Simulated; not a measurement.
# LuP (Fm-3m): heat capacity C_V against temperature, fitted and tested on a withheld row

System: LuP (Fm-3m), 1 Lu and 1 P in the cell. Cell as run: a = 3.852, b = 3.852, c = 3.852 Å, angles 60.0, 60.0, 60.0°, 2 atoms. From the study “LuP (Fm-3m): phonons and vibrational spectra”.

Method: DFT PBEsol, scalar-relativistic, plane waves, PAW; PAW set soft_1. Settings shared by all rows: cutoff 420 eV, 16×16×16 k-mesh, 4×4×4 q-mesh, Methfessel-Paxton occupations, smearing width 0.2 eV, PAW set soft 1. Spin-orbit coupling is left out, which can matter for the heavy elements here. These are harmonic frequencies at zero temperature: anharmonic shifts, linewidths and thermal expansion are left out.

Harmonic thermodynamic functions per atom, from the density of states. Interpolated from a 4×4×4 q mesh.

Computed values, one withheld:

| temperature (K) | heat capacity C_V (J/mol-atom/K) |
| --- | --- |
| 0 | 0.00 |
| 50 | 6.60 |
| 100 | 13.84 |
| 200 | 20.68 |
| 300 | 22.85 |
| 400 | ? |
| 500 | 24.15 |
| 600 | 24.38 |
| 700 | 24.53 |
| 800 | 24.62 |
| 900 | 24.69 |
| 1000 | 24.74 |

**Question.** Fit the rows given and predict the heat capacity C_V at temperature = 400 K.

**Law.** At high temperature the harmonic heat capacity approaches 3R as C_V = 3R (1 − Θ²/20T² + b/T⁴), a parabola in 1/T², with Θ the second-moment Debye temperature. Only rows above 0.85 × 3R are used. In symbols, C_V = c0 + c1 w + c2 w², w = 10⁴/T², with heat capacity C_V in J/mol-atom/K.

**Fit.** Least squares on 7 rows gives c0 = 24.9388, c1 = -20.3683 and c2 = 14.1325.

| temperature (K) | w | computed | fit | computed − fit |
| --- | --- | --- | --- | --- |
| 300 | 0.11111 | 22.85 | 22.850 | 0.000 |
| 500 | 0.04 | 24.15 | 24.147 | 0.003 |
| 600 | 0.027778 | 24.38 | 24.384 | -0.004 |
| 700 | 0.020408 | 24.53 | 24.529 | 0.001 |
| 800 | 0.015625 | 24.62 | 24.624 | -0.004 |
| 900 | 0.012346 | 24.69 | 24.689 | 0.001 |
| 1000 | 0.01 | 24.74 | 24.737 | 0.003 |

The intercept, 24.94, stands against 3R = 24.94 J/(mol K). From the linear term, Θ = √(−20 × 10⁴ c1 / c0) = 404 K.

**Prediction.** At temperature = 400 K, w = 0.0625, so the law predicts 23.721 J/mol-atom/K. The computed value is 23.72 J/mol-atom/K, within one unit of its last digit of the prediction. The row lies between fitted rows, so this is an interpolation. The miss is of the size of the rounding of the printed values.

The run (DFPT phonons, PBEsol, LuP, 2 atoms, k-mesh 16×16×16, cutoff 420 eV, q-mesh 4×4×4) took 15 min on 4 threads of Arm Neoverse V1, shared host.

[Hosts, paths, dates, database ids (printed as entryN), source tags and the programs' standing remarks are cut or masked in the printed files.]
